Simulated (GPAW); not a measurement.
RbBr (Fm-3m): how ε∞ follows the gap

The empty bands of RbBr (Fm-3m) are shifted up rigidly by Δ, and ε∞ is computed for each shift.

Symmetry: Fm-3m, No. 225, cubic system. The conventional cell has a = 6.854 Å, b = 6.854 Å, c = 6.854 Å, α = 90.00°, β = 90.00°, γ = 90.00°. Rb on site a has 6 Br at 3.43 Å as nearest neighbours. Br on site b has 6 Rb at 3.43 Å as nearest neighbours.

Method: GPAW 26.7.0, PBE, RPA, k-mesh 9×9×9, local fields up to 50 eV, Lorentzian half width 0.15 eV.

Launch of the response step: `OMP_NUM_THREADS=1 python df.py`. The series took 4.2 min in all, its band step included, on 1 thread of Arm Neoverse V1, with other jobs on the host.

| Δ (eV) | ε∞ |
| --- | --- |
| 0.00 | 2.354 |
| 0.40 | 2.304 |
| 0.80 | ? |
| 1.20 | 2.216 |
| 1.60 | 2.177 |
| 2.00 | 2.141 |

With one effective transition at E₀ and fixed dipole strength, ε∞ − 1 = A/(E₀ + Δ), so 1/(ε∞ − 1) is linear in Δ.

Working, on the rows shown:

| x = Δ (eV) | y = 1/(ε∞ − 1) |
| --- | --- |
| 0 | 0.738552 |
| 0.4 | 0.766871 |
| 1.2 | 0.822368 |
| 1.6 | 0.849618 |
| 2 | 0.876424 |

Means: x̄ = 1.04, ȳ = 0.81077. Σ(x − x̄)(y − ȳ) = 0.1898, Σ(x − x̄)² = 2.752. Slope = 0.1898 / 2.752 = 0.06898; intercept = ȳ − slope · x̄ = 0.73902. Turned back into ε∞, the line misses the rows shown by at most 0.00087.

Q: Predict the last column of the withheld row from the fit.

A: At x = 0.8 the line gives y = 0.79421, that is 2.259. The run gave 2.258, so the interpolation is off by 0.0011, 0.5 % of the range in the table.

Refitted with all rows, the slope is 0.06893 and the intercept 0.73919. These give E₀ = intercept/slope = 10.7 eV, far above the least direct gap of 4.37 eV: most of the screening comes from transitions well over the edge. Over the first step ε∞ falls by 5 % per eV. The cell comes from an older database entry, whose edges can be off by a per cent or so. Excitons are left out; PBE gaps are as a rule too small. The values come from a sum over the points of one k-mesh and carry its error, which grows as the direct gap shrinks. Spin-orbit coupling is left out.
